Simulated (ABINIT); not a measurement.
# AlP (F-43m): G0W0 with ABINIT, start to end, part 3 of 3

Wanted: ground state, empty states, screening and self-energy for AlP (F-43m).

ABINIT 10.8.3; PBE and many-body steps on it, plane waves. Known limits of the many-body steps: not at the basis limit; coarse k mesh.

So far. Step 4 (Empty states on the mesh, 4×4×4 mesh, 200 bands): On this mesh the gap is 1.587 eV. Step 5 (Screening, 4×4×4 mesh, 192 bands, screening to 217.7 eV): Local fields lower ε∞ by 12 %. On a Γ-centred mesh this coarse the value itself is usually too large, while a short band sum pulls it down.

**6. Self-energy, 4×4×4 mesh, 192 bands, screening to 217.7 eV**

The self-energy is evaluated for the states that the input lists, and the levels follow from it, in one-shot runs by the linearised quasiparticle equation.

This step: G0W0 on PBE, plane waves, norm-conserving pseudopotentials.

File run.abi:

```
acell 3*1.0 Angstrom
rprim 
  -0.000000000000 2.736483713000 2.736483713000
  2.736483713000 -0.000000000000 2.736483713000
  2.736483713000 2.736483713000 -0.000000000000
ntypat 2
znucl 13 15
natom 2
typat 1 2
xred 
  0.000000000000 0.000000000000 0.000000000000
  0.750000000000 0.750000000000 0.750000000000
pp_dirpath "pseudos"
pseudos "Al.upf, P.upf"
ecut 18
ngkpt 4 4 4
nshiftk 1
shiftk 0 0 0
kptopt 1
chksymbreak 0
istwfk *1
occopt 1
irdwfk 1
optdriver 4
nband 192
gwcalctyp 0
ecutsigx 18
symsigma 1
nkptgw 2
kptgw 
  0.0000000000 0.0000000000 0.0000000000
  0.5000000000 0.5000000000 0.0000000000
bdgw 
  2 8
  3 6
ecuteps 8
irdscr 1
ppmodel 1
indata_prefix "in"
outdata_prefix "out"
tmpdata_prefix "tmp"
```

Launch:

```sh
$ OMP_NUM_THREADS=1 mpirun -n 8 abinit run.abi > log
```

Numbers of over 12 decimals in the logs are rounded to 6 here.

Log:

```text
.Version 10.8.3 of ABINIT. v10.8.2 released Aug 2026.

 Symmetries : space group F-4 3 m (#216); Bravais cF (face-center cubic)
[... echo of the input left out ...]
== DATASET  1 ==================================================================
-   mpi_nproc: 8, omp_nthreads: 1 (-1 if OMP is not activated)

--- !DatasetInfo
iteration_state: {dtset: 1, }
dimensions: {natom: 2, nkpt: 8, mband: 192, nsppol: 1, nspinor: 1, nspden: 1, mpw: 1036, }
cutoff_energies: {ecut:  18.0, pawecutdg:  -1.0, }
electrons: {nelect:   8.00000000E+00, charge:   0.00000000E+00, occopt:   1.00000000E+00, tsmear:   1.00000000E-02, }

 SIGMA: Calculation of the GW corrections

 Based on a program developped by R.W. Godby, V. Olevano, G. Onida, and L. Reining.
 Incorporated in ABINIT by V. Olevano, G.-M. Rignanese, and M. Torrent.
.Using double precision arithmetic ; gwpc =  8

[... cell and pseudopotentials left out ...]
--------------------------------------------------------------------------------

 ==== K-mesh for the wavefunctions ====
 Number of points in the irreducible wedge :     8
[... list of points left out ...]
 Together with 24 symmetry operations and time-reversal symmetry
 yields    64 points in the full Brillouin Zone.

 ==== Q-mesh for screening function ====
 Number of points in the irreducible wedge :     8
[... list of points left out ...]
 Together with 24 symmetry operations and time-reversal symmetry
 yields    64 points in the full Brillouin Zone.

 vcoul_init : cutoff-mode = AUXILIARY_FUNCTION
 q-points for optical limit:   1
     1)      0.000010    0.000020    0.000030
 setmesh: FFT mesh size selected  =    27x   27x   27
          total number of points  =        19683

 Number of electrons calculated from density =    8.0000; Expected =    8.0000
 average of density, n =  0.028926
 r_s =    2.0209
 omega_plasma =   16.4058 [eV]

 === KS Band Gaps ===
  >>>> For spin  1
   Minimum direct gap =   3.2230 [eV], located at k-point      :   0.0000  0.0000  0.0000
   Fundamental gap    =   1.5875 [eV], Top of valence bands at :   0.0000  0.0000  0.0000
                                       Bottom of conduction at :   0.5000  0.5000  0.0000
 SIGMA fundamental parameters:
 PLASMON POLE MODEL  1
 number of plane-waves for SigmaX                  965
 number of plane-waves for SigmaC and W            307
 number of plane-waves for wavefunctions           965
 number of bands                                   192
 number of independent spin polarizations            1
 number of spinorial components                      1
 number of k-points in IBZ                           8
 number of q-points in IBZ                           8
 number of symmetry operations                      24
 number of k-points in BZ                           64
 number of q-points in BZ                           64
 number of frequencies for dSigma/dE                 9
 frequency step for dSigma/dE [eV]                0.25
 number of omega for Sigma on real axis              0
 max omega for Sigma on real axis  [eV]           0.00
 zcut for avoiding poles [eV]                     0.10

 EPSILON^-1 parameters (SCR file):
 dimension of the eps^-1 matrix on file            307
 dimension of the eps^-1 matrix used               307
 number of plane-waves for wavefunctions           965
 number of bands                                   192
 number of q-points in IBZ                           8
 number of frequencies                               2
 number of real frequencies                          1
 number of imag frequencies                          1

 matrix elements of self-energy operator (all in [eV])

 Perturbative Calculation

--- !SelfEnergy_ee
iteration_state: {dtset: 1, }
kpoint     : [   0.000,    0.000,    0.000, ]
spin       : 1
KS_gap     :    3.223
QP_gap     :    4.125
Delta_QP_KS:    0.902
data: !SigmaeeData |
     Band     E0 <VxcDFT>   SigX SigC(E0)      Z dSigC/dE  Sig(E)    E-E0       E
        2   3.774 -11.888 -14.159   1.258   0.765  -0.308 -12.662  -0.774   3.000
        3   3.774 -11.888 -14.159   1.258   0.765  -0.308 -12.662  -0.774   3.000
        4   3.774 -11.888 -14.159   1.258   0.765  -0.308 -12.662  -0.774   3.000
        5   6.997 -10.045  -5.478  -4.403   0.778  -0.285  -9.917   0.128   7.125
        6   8.322  -9.511  -4.889  -4.372   0.776  -0.288  -9.317   0.194   8.517
        7   8.322  -9.511  -4.889  -4.372   0.776  -0.288  -9.317   0.194   8.517
        8   8.322  -9.511  -4.889  -4.372   0.776  -0.288  -9.317   0.194   8.517

--- !SelfEnergy_ee
iteration_state: {dtset: 1, }
kpoint     : [   0.500,    0.500,    0.000, ]
spin       : 1
KS_gap     :    3.678
QP_gap     :    4.569
Delta_QP_KS:    0.891
data: !SigmaeeData |
     Band     E0 <VxcDFT>   SigX SigC(E0)      Z dSigC/dE  Sig(E)    E-E0       E
        3   1.684 -10.947 -14.037   1.942   0.755  -0.325 -11.814  -0.866   0.817
        4   1.684 -10.947 -14.037   1.942   0.755  -0.325 -11.814  -0.866   0.817
        5   5.362  -8.245  -4.458  -3.756   0.794  -0.259  -8.220   0.025   5.387
        6   6.246  -8.972  -4.931  -3.854   0.790  -0.266  -8.824   0.148   6.395

== END DATASET(S) ==============================================================
================================================================================

 -outvars: echo values of variables after computation  --------
           etotal      0.0000000000E+00
            nband         192
             nkpt           8
          spgroup         216
 [... the other variables as echoed above ...]

 Calculation completed.
```

Wall time 12 s (8 MPI ranks of Intel Xeon 6975P-C (Granite Rapids), shared host); peak memory 1.3 GiB.

This step gave:

```yaml
g0w0_gap_on_the_points_computed: 2.387 eV
starting_gap_on_the_mesh: 1.587 eV
k_of_the_valence_top: 0, 0, 0
k_of_the_conduction_bottom: 0.5, 0.5, 0
z_at_the_valence_top: 0.765
z_at_the_conduction_bottom: 0.794
least_direct_g0w0_gap_on_the_computed_points: 4.125 eV
```

The gap on the mesh goes from 1.59 eV to 2.39 eV, a correction of +0.80 eV.

Limits: finite bands, cutoff and mesh; coarse k mesh. v1 is the top filled band, c1 the lowest empty one. Levels before and after the correction, in eV, zero at the valence-band top of each column:

```tsv
	conduction bottom	valence top
Kohn-Sham	1.59	0.00
G0W0	2.39	0.00
```

```tsv
	level	energy (eV)
Kohn-Sham	Γ v3-v1	0.000
Kohn-Sham	Γ c1	3.223
Kohn-Sham	Γ c2-c4	4.548
Kohn-Sham	(0.5 0.5 0) v2-v1	-2.091
Kohn-Sham	(0.5 0.5 0) c1	1.587
Kohn-Sham	(0.5 0.5 0) c2	2.472
G0W0	Γ v3-v1	0.000
G0W0	Γ c1	4.125
G0W0	Γ c2-c4	5.517
G0W0	(0.5 0.5 0) v2-v1	-2.183
G0W0	(0.5 0.5 0) c1	2.387
G0W0	(0.5 0.5 0) c2	3.395
```

**7. Where the time went**

Times are wall times on 8 MPI ranks of Intel Xeon 6975P-C (Granite Rapids), shared host, good to a factor of about two.

```tsv
step	time	share	memory (GiB)
ground state	2.3 s	8 %	0.07
bands along the symmetry lines	2.7 s	10 %	0.07
empty states on the mesh	2.3 s	8 %	0.12
screening	8.7 s	31 %	1.0
self-energy	12 s	42 %	1.3
```

**8. Summary of results**

```json
{"PBE gap": "1.59 eV, indirect", "G0W0 gap on the mesh": "2.39 eV", "GW settings": "4×4×4 mesh, 192 bands, screening to 217.7 eV, Godby-Needs plasmon pole", "known limits": "not at the basis limit; coarse k mesh"}
```

In words: G0W0 moves the gap on the mesh from 1.59 eV to 2.39 eV (+0.80 eV), with Z of 0.77 and 0.79 at the edges. Local fields lower the RPA ε∞ on this mesh from 12.22 to 10.73; a Γ-centred mesh this coarse tends to raise both, most where the direct gap is narrow, while a short band sum lowers them. Only 2 of the mesh's irreducible points were corrected, so a valley elsewhere could overtake. Bands and cutoff are finite, so the gap is not at the basis limit. The miss can reach some tenths of an eV and take either sign; the mesh is an error of its own. In the G0W0 run levels were corrected at 2 k points alone, so a gap called «on the mesh» is the least over those, and an edge elsewhere would be missed. The 4×4×4 mesh is coarse for this cell, which bears on the long-range parts of exchange and screening.

[Paths, hosts, dates, memory and timing lines, banners, echoed tables and standing remarks are left out of the program output.]

[Logs are printed without paths, hosts, clocks, repeated set-up lines and the standing remarks that a program may print on its own settings, such as how far it seeks lower states.]

[Runs of the session that timed out or met a known fault of the program may be left out.]

[Hosts, paths, dates, database ids (printed as entryN), source tags and the programs' standing remarks are cut or masked in the printed files.]

[G0W0 gaps are taken among the corrected bands and points alone; a level outside them can change the order at an edge.]

[Where the unnamed code stands beside ABINIT at settings called matched, ABINIT's density can come from a denser mesh and the files from another edition; pairs whose starting gaps differed by over 0.03 eV were left out, so agreement reads better than it is.]
